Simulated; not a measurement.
## Cost against accuracy in the optics of Al2Pt

Aim: to see which settings the spectrum of Al2Pt depends on, and what each costs. The cell comes from an older database entry, whose edges can differ from later determinations, mostly by under a per cent.

Program: an electronic-structure code. Level of theory: DFT, PBE, plane-wave PAW, default files, scalar-relativistic, independent-particle optical response without local fields. Results are calculated unless marked as measured.

The database entry behind the starting cell differs from later determinations by our own check (0.1 to 0.3 % short, probably kX units), so it need not match the best structure at ambient conditions.

**1. The structure**

It takes space group Fm-3m (No. 225, cubic). The conventional cell has a = 5.910 Å, b = 5.910 Å, c = 5.910 Å, α = 90.00°, β = 90.00°, γ = 90.00°. Pt has 8 Al at 2.56 Å nearest. Al has 4 Pt at 2.56 Å nearest. Farther neighbours are not listed.

**2. Spectrum**

The spectrum is a sum over vertical transitions between filled and empty bands at the fixed density, so many empty bands are needed.

Input file input.yaml:

```yaml
crystal:
  lattice:
    - [0.0, 2.955, 2.955]
    - [2.955, 0.0, 2.955]
    - [2.955, 2.955, 0.0]
  atoms:
    - { symbol: Pt, position: [0.0, 0.0, 0.0] }
    - { symbol: Al, position: [0.75, 0.75, 0.75] }
    - { symbol: Al, position: [0.25, 0.25, 0.25] }
kpoints:
  mp_grid: { grid: [9, 9, 9] }
scf:
  occupations: { method: fermi_dirac, width: 0.1 }
hamiltonian:
  xc: pbe
  pseudopotentials: { kind: paw }
output:
  optics:
    e_range: [0, 20]
    de: 0.05
    sigma: 0.15
    drude_damping: 0.03
    nscf_kmesh: { grid: [12, 12, 12] }
    bands: auto
```

The run is started by

```
> dft run input.yaml --threads 2 --pin off --max-ram 5120MiB --backend cpu --events-out ev --progress --plain --runs-dir out
```

Numbers of over 12 decimals in the logs are rounded to 6 here.

The log of the run:

```text
[...]
Crystal: 3 atoms, lattice volume = 51.606 Å³
Basis set: ecut = 420 eV, 965 PW (Γ)
Bands: 16, of which v1, the nominal top of the filled ones, is band 12 counted from 1 (11 counted from 0)
[...]
Space group: Fm-3m (ITA 225), of the structure as read, at distance tolerance 3.7e-5 Å
k-points: 35 of 729
[...]
SCF 1 converged in 9 iterations: F = -13600.688161 eV  dr2 = 1.59e-12
[...]
SCF converged after 9 iterations
Free energy (F): -13600.688161 eV
[...]
Fermi energy:    11.453603 eV
[...]
(head of the table of spectra)
# intraband_term = drude
# n_periodic_directions = 3
# eps1_interband_at_0(xx yy zz xy xz yz) = 59.080838 59.080838 59.080838 -0.000000 -0.000000 0.000000
# eps1_interband_at_0_completed(xx yy zz) = 59.097949 59.097949 59.097949
# k_sum = mesh_cells
# eps2_relative_error = 0.0038
# drude_weight_relative_error = 0.0016
# eps1_interband_at_0_relative_error = 0.0067
# f_sum_interband_n_eff(xx yy zz) = 18.581827 18.581827 18.581827
# f_sum_interband_n_eff_momentum_only(xx yy zz) = 13.382874 13.382874 13.382874
# fermi_ev = 11.408775
# fermi_mp_grid = 12 12 12
# fermi_mp_shift = 0 0 0
# occupation_method = fermi_dirac
# smearing_width_ev = 1e-1
# drude_damping_ev = 3e-2
# drude_plasma_energy_squared_ev2(xx yy zz xy xz yz) = 63.166442 63.166442 63.166442 -0.000000 -0.000000 0.000000
# drude_plasma_energy_ev(xx yy zz) = 7.947732 7.947732 7.947732
# f_sum_intraband_n_eff(xx yy zz) = 2.364146 2.364146 2.364146
# f_sum_n_eff(xx yy zz) = 20.945973 20.945973 20.945973 of n_electrons = 24.000000
```

Wall time 31 s (2 threads of Intel Xeon Platinum 8259CL at 2.50GHz (Skylake/Cascade Lake), shared host); peak memory 1.1 GiB; 59 s of CPU time.

Numbers from this step:

```
main peak of the optical conductivity above 1 eV, first axis : 8.466 eV
Drude plasma energy, first axis                              : 7.948 eV
bands summed                                                 : 61
spectra valid up to                                          : 43.15 eV
program's estimate of the k-sum error in Im epsilon          : 0.38 %
electrons in the f-sum                                       : 20.95
```

The Im ε, any direction has structure finer than the step of the table below, so its rows give means over 0.5 eV, whole bins alone (the curve runs from 0.3 to 20 eV). Peaks (eV: height): 0.90: 33.1, 4.00: 12.5.

Table of Im ε, any direction by photon energy; means over each step:

```csv
photon energy (eV),"Im ε, any direction"
1.0,28.3
1.5,9.44
2.0,3.85
2.5,2.53
3.0,3.48
3.5,8.86
4.0,12.3
4.5,10.9
5.0,6.14
5.5,4.36
6.0,3.59
6.5,3.70
7.0,3.63
7.5,3.97
8.0,4.91
8.5,6.23
9.0,3.62
9.5,3.00
10.0,3.05
10.5,2.62
11.0,2.40
11.5,1.99
12.0,1.67
12.5,1.47
13.0,1.36
13.5,1.24
14.0,1.06
14.5,0.831
15.0,0.837
15.5,0.855
16.0,0.772
16.5,0.774
17.0,0.740
17.5,0.744
18.0,0.725
18.5,0.648
19.0,0.715
19.5,0.696
```

**3. Functional r2SCAN**

r2SCAN is a meta-GGA; through the kinetic-energy density it tends to open gaps somewhat over a GGA.

This step: DFT, r2SCAN, plane-wave PAW, default files, scalar-relativistic, independent-particle optical response without local fields.

input.yaml, as its differences from that of step 2:

```diff
@@ -14,3 +14,3 @@
 hamiltonian:
-  xc: pbe
+  xc: r2scan
   pseudopotentials: { kind: paw }
```

The log of the run:

```text
[...]
Crystal: 3 atoms, lattice volume = 51.606 Å³
Basis set: ecut = 500 eV, 1363 PW (Γ), exchange–correlation on 128×128×128 points (64 copies of the dense FFT grid, shifted against one another)
Bands: 16, of which v1, the nominal top of the filled ones, is band 12 counted from 1 (11 counted from 0)
[...]
k-points: 35 of 729
[...]
SCF 1 converged in 10 iterations: F = -13620.531977 eV  dr2 = 4.10e-13
[...]
SCF converged after 10 iterations
Free energy (F): -13620.531977 eV
[...]
Fermi energy:    11.355042 eV
[...]
(head of the table of spectra)
# intraband_term = drude
# n_periodic_directions = 3
[...]
# eps1_interband_at_0_completed(xx yy zz) = 58.561321 58.561321 58.561321
# k_sum = mesh_cells
# eps2_relative_error = 0.0038
# drude_weight_relative_error = 0.0020
# eps1_interband_at_0_relative_error = 0.0062
# f_sum_interband_n_eff(xx yy zz) = 19.559064 19.559064 19.559064
# f_sum_interband_n_eff_momentum_only(xx yy zz) = 12.783707 12.783707 12.783707
# fermi_ev = 11.310740
# fermi_mp_grid = 12 12 12
# fermi_mp_shift = 0 0 0
# occupation_method = fermi_dirac
# smearing_width_ev = 1e-1
# drude_damping_ev = 3e-2
[...]
# drude_plasma_energy_ev(xx yy zz) = 8.133400 8.133400 8.133400
# f_sum_intraband_n_eff(xx yy zz) = 2.475895 2.475895 2.475895
# f_sum_n_eff(xx yy zz) = 22.034958 22.034958 22.034958 of n_electrons = 24.000000
```

Run time: 47 s. Hardware: 2 threads; peak memory 1.3 GiB.

Read-outs, printed or worked out from the files:

* main peak of the optical conductivity above 1 eV, first axis: 9.230 eV
* Drude plasma energy, first axis: 8.133 eV
* spectra valid up to: 45.46 eV
* electrons in the f-sum: 22.03

The Im ε has structure finer than the step of the table below, so its rows give means over 0.5 eV, whole bins alone (the curve runs from 0.3 to 20 eV). Peaks (eV: height): base run 0.90: 33.1, 4.00: 12.5; functional r2SCAN 1.00: 29.2, 4.50: 11.7.

The runs together. Im ε against photon energy; means over each step:

```csv
photon energy (eV),base run,functional r2SCAN
1.0,28.3,26.7
1.5,9.44,10.7
2.0,3.85,4.11
2.5,2.53,2.43
3.0,3.48,2.68
3.5,8.86,4.01
4.0,12.3,9.47
4.5,10.9,11.5
5.0,6.14,8.71
5.5,4.36,5.51
6.0,3.59,4.10
6.5,3.70,3.38
7.0,3.63,3.42
7.5,3.97,3.18
8.0,4.91,3.42
8.5,6.23,3.92
9.0,3.62,5.29
9.5,3.00,4.76
10.0,3.05,2.92
10.5,2.62,2.98
11.0,2.40,2.66
11.5,1.99,2.44
12.0,1.67,2.05
12.5,1.47,1.79
13.0,1.36,1.51
13.5,1.24,1.40
14.0,1.06,1.32
14.5,0.831,1.18
15.0,0.837,1.00
15.5,0.855,0.788
16.0,0.772,0.821
16.5,0.774,0.840
17.0,0.740,0.752
17.5,0.744,0.732
18.0,0.725,0.713
18.5,0.648,0.722
19.0,0.715,0.707
19.5,0.696,0.654
```

The conductivity's main peak above 1 eV goes from 8.47 to 9.23 eV and the Drude plasma energy along the first axis goes from 7.95 to 8.13 eV, at 1.5 times the base run's time.

**4. Line width, 0.03 eV**

The broadening is typed; it stands in for lifetimes and for the finite mesh, and it sets peak heights.

This step: DFT, PBE, plane-wave PAW, default files, scalar-relativistic, independent-particle optical response without local fields.

input.yaml, as its differences from that of step 3:

```diff
@@ -14,3 +14,3 @@
 hamiltonian:
-  xc: r2scan
+  xc: pbe
   pseudopotentials: { kind: paw }
@@ -20,3 +20,3 @@
     de: 0.05
-    sigma: 0.15
+    sigma: 0.03
     drude_damping: 0.03
```

The log of the run:

```text
[...]
Crystal: 3 atoms, lattice volume = 51.606 Å³
Basis set: ecut = 420 eV, 965 PW (Γ)
Bands: 16, of which v1, the nominal top of the filled ones, is band 12 counted from 1 (11 counted from 0)
[...]
k-points: 35 of 729
[...]
SCF 1 converged in 9 iterations: F = -13600.688161 eV  dr2 = 1.59e-12
[...]
SCF converged after 9 iterations
Free energy (F): -13600.688161 eV
[...]
Fermi energy:    11.453603 eV
[...]
(head of the table of spectra)
# intraband_term = drude
# n_periodic_directions = 3
[...]
# eps1_interband_at_0_completed(xx yy zz) = 107.558773 107.558773 107.558773
# k_sum = mesh_cells
# eps2_relative_error = 0.0069
# drude_weight_relative_error = 0.0016
# eps1_interband_at_0_relative_error = 0.0172
# f_sum_interband_n_eff(xx yy zz) = 18.581827 18.581827 18.581827
# f_sum_interband_n_eff_momentum_only(xx yy zz) = 13.382874 13.382874 13.382874
# fermi_ev = 11.408775
# fermi_mp_grid = 12 12 12
# fermi_mp_shift = 0 0 0
# occupation_method = fermi_dirac
# smearing_width_ev = 1e-1
# drude_damping_ev = 3e-2
[...]
# drude_plasma_energy_ev(xx yy zz) = 7.947732 7.947732 7.947732
# f_sum_intraband_n_eff(xx yy zz) = 2.364146 2.364146 2.364146
# f_sum_n_eff(xx yy zz) = 20.945973 20.945973 20.945973 of n_electrons = 24.000000
```

It took 41 s on 2 threads; peak memory 1.1 GiB.

Numbers from this step:

```
main peak of the optical conductivity above 1 eV, first axis : 8.422 eV
Drude plasma energy, first axis                              : 7.948 eV
spectra valid up to                                          : 43.51 eV
program's estimate of the k-sum error in Im epsilon          : 0.69 %
electrons in the f-sum                                       : 20.95
```

The Im ε has structure finer than the step of the table below, so its rows give means over 0.5 eV, whole bins alone (the curve runs from 0.3 to 20 eV). Peaks (eV: height): base run 0.90: 33.1, 4.00: 12.5; line width, 0.03 eV 0.90: 35.7, 3.95: 12.5.

The runs together. Im ε against photon energy; means over each step:

```csv
photon energy (eV),base run,"line width, 0.03 eV"
1.0,28.3,29.3
1.5,9.44,8.99
2.0,3.85,3.79
2.5,2.53,2.48
3.0,3.48,3.36
3.5,8.86,8.94
4.0,12.3,12.4
4.5,10.9,11.1
5.0,6.14,5.96
5.5,4.36,4.35
6.0,3.59,3.57
6.5,3.70,3.71
7.0,3.63,3.60
7.5,3.97,3.98
8.0,4.91,4.87
8.5,6.23,6.39
9.0,3.62,3.52
9.5,3.00,3.00
10.0,3.05,3.07
10.5,2.62,2.60
11.0,2.40,2.41
11.5,1.99,1.99
12.0,1.67,1.66
12.5,1.47,1.47
13.0,1.36,1.36
13.5,1.24,1.24
14.0,1.06,1.06
14.5,0.831,0.824
15.0,0.837,0.835
15.5,0.855,0.860
16.0,0.772,0.768
16.5,0.774,0.779
17.0,0.740,0.740
17.5,0.744,0.743
18.0,0.725,0.728
18.5,0.648,0.641
19.0,0.715,0.718
19.5,0.696,0.701
```

The conductivity's main peak above 1 eV goes from 8.47 to 8.42 eV and the Drude plasma energy along the first axis stays at 7.95 eV, at 1.3 times the base run's time.

**5. Functional LDA**

Another local or semilocal functional on the same cell shows how much of the result is the choice of functional.

This step: DFT, LDA, plane-wave PAW, default files, scalar-relativistic, independent-particle optical response without local fields.

input.yaml, as its differences from that of step 4:

```diff
@@ -14,3 +14,3 @@
 hamiltonian:
-  xc: pbe
+  xc: lda
   pseudopotentials: { kind: paw }
@@ -20,3 +20,3 @@
     de: 0.05
-    sigma: 0.03
+    sigma: 0.15
     drude_damping: 0.03
```

The log of the run:

```text
[...]
Crystal: 3 atoms, lattice volume = 51.606 Å³
Basis set: ecut = 420 eV, 965 PW (Γ)
Bands: 16, of which v1, the nominal top of the filled ones, is band 12 counted from 1 (11 counted from 0)
[...]
k-points: 35 of 729
[...]
SCF 1 converged in 9 iterations: F = -13273.477533 eV  dr2 = 1.25e-12
[...]
SCF converged after 9 iterations
Free energy (F): -13273.477533 eV
[...]
Fermi energy:    11.188013 eV
[...]
(head of the table of spectra)
# intraband_term = drude
# n_periodic_directions = 3
[...]
# eps1_interband_at_0_completed(xx yy zz) = 57.954083 57.954083 57.954083
# k_sum = mesh_cells
# eps2_relative_error = 0.0038
# drude_weight_relative_error = 0.0014
# eps1_interband_at_0_relative_error = 0.0069
# f_sum_interband_n_eff(xx yy zz) = 18.588178 18.588178 18.588178
# f_sum_interband_n_eff_momentum_only(xx yy zz) = 13.404001 13.404001 13.404001
# fermi_ev = 11.140984
# fermi_mp_grid = 12 12 12
# fermi_mp_shift = 0 0 0
# occupation_method = fermi_dirac
# smearing_width_ev = 1e-1
# drude_damping_ev = 3e-2
[...]
# drude_plasma_energy_ev(xx yy zz) = 7.936662 7.936662 7.936662
# f_sum_intraband_n_eff(xx yy zz) = 2.357565 2.357565 2.357565
# f_sum_n_eff(xx yy zz) = 20.945743 20.945743 20.945743 of n_electrons = 24.000000
```

Run time: 32 s. Hardware: 2 threads; peak memory 1.1 GiB.

Numbers from this step:

| Property | Result |
| --- | --- |
| main peak of the optical conductivity above 1 eV, first axis | 8.419 eV |
| Drude plasma energy, first axis | 7.937 eV |
| spectra valid up to | 43.01 eV |
| program's estimate of the k-sum error in Im epsilon | 0.38 % |

The Im ε has structure finer than the step of the table below, so its rows give means over 0.5 eV, whole bins alone (the curve runs from 0.3 to 20 eV). Peaks (eV: height): base run 0.90: 33.1, 4.00: 12.5; functional LDA 0.90: 33.4, 3.95: 12.5.

The runs together. Im ε against photon energy; means over each step:

```csv
photon energy (eV),base run,functional LDA
1.0,28.3,28.7
1.5,9.44,9.76
2.0,3.85,3.95
2.5,2.53,2.56
3.0,3.48,3.69
3.5,8.86,9.30
4.0,12.3,12.4
4.5,10.9,10.8
5.0,6.14,5.96
5.5,4.36,4.26
6.0,3.59,3.56
6.5,3.70,3.73
7.0,3.63,3.65
7.5,3.97,4.04
8.0,4.91,5.09
8.5,6.23,6.15
9.0,3.62,3.40
9.5,3.00,2.99
10.0,3.05,2.99
10.5,2.62,2.59
11.0,2.40,2.38
11.5,1.99,1.99
12.0,1.67,1.67
12.5,1.47,1.46
13.0,1.36,1.34
13.5,1.24,1.24
14.0,1.06,1.04
14.5,0.831,0.826
15.0,0.837,0.845
15.5,0.855,0.837
16.0,0.772,0.771
16.5,0.774,0.783
17.0,0.740,0.738
17.5,0.744,0.745
18.0,0.725,0.721
18.5,0.648,0.641
19.0,0.715,0.721
19.5,0.696,0.669
```

The conductivity's main peak above 1 eV goes from 8.47 to 8.42 eV and the Drude plasma energy along the first axis hardly moves (7.948 to 7.937 eV), at about the same cost.

**6. Carrier damping, 0.01 eV**

The carriers' scattering rate is a typed number in the Drude term.

This step: DFT, PBE, plane-wave PAW, default files, scalar-relativistic, independent-particle optical response without local fields.

input.yaml, as its differences from that of step 5:

```diff
@@ -14,3 +14,3 @@
 hamiltonian:
-  xc: lda
+  xc: pbe
   pseudopotentials: { kind: paw }
@@ -21,3 +21,3 @@
     sigma: 0.15
-    drude_damping: 0.03
+    drude_damping: 0.01
     nscf_kmesh: { grid: [12, 12, 12] }
```

The log of the run:

```text
[...]
Crystal: 3 atoms, lattice volume = 51.606 Å³
Basis set: ecut = 420 eV, 965 PW (Γ)
Bands: 16, of which v1, the nominal top of the filled ones, is band 12 counted from 1 (11 counted from 0)
[...]
k-points: 35 of 729
[...]
SCF 1 converged in 9 iterations: F = -13600.688161 eV  dr2 = 1.59e-12
[...]
SCF converged after 9 iterations
Free energy (F): -13600.688161 eV
[...]
Fermi energy:    11.453603 eV
[...]
(head of the table of spectra)
# intraband_term = drude
# n_periodic_directions = 3
[...]
# eps1_interband_at_0_completed(xx yy zz) = 59.097949 59.097949 59.097949
# k_sum = mesh_cells
# eps2_relative_error = 0.0038
# drude_weight_relative_error = 0.0016
# eps1_interband_at_0_relative_error = 0.0067
# f_sum_interband_n_eff(xx yy zz) = 18.581827 18.581827 18.581827
# f_sum_interband_n_eff_momentum_only(xx yy zz) = 13.382874 13.382874 13.382874
# fermi_ev = 11.408775
# fermi_mp_grid = 12 12 12
# fermi_mp_shift = 0 0 0
# occupation_method = fermi_dirac
# smearing_width_ev = 1e-1
# drude_damping_ev = 1e-2
[...]
# drude_plasma_energy_ev(xx yy zz) = 7.947732 7.947732 7.947732
# f_sum_intraband_n_eff(xx yy zz) = 2.364146 2.364146 2.364146
# f_sum_n_eff(xx yy zz) = 20.945973 20.945973 20.945973 of n_electrons = 24.000000
```

It took 37 s on 2 threads; peak memory 1.1 GiB; 71 s of CPU time.

This step gave:

```
main peak of the optical conductivity above 1 eV, first axis : 8.466 eV
Drude plasma energy, first axis                              : 7.948 eV
spectra valid up to                                          : 43.15 eV
```

(Continued in part 2 of 2.)

[Logs are printed without paths, hosts, clocks, repeated set-up lines and the standing remarks that a program may print on its own settings, such as how far it seeks lower states.]

[Hosts, paths, dates, database ids (printed as entryN), source tags and the programs' standing remarks are cut or masked in the printed files.]
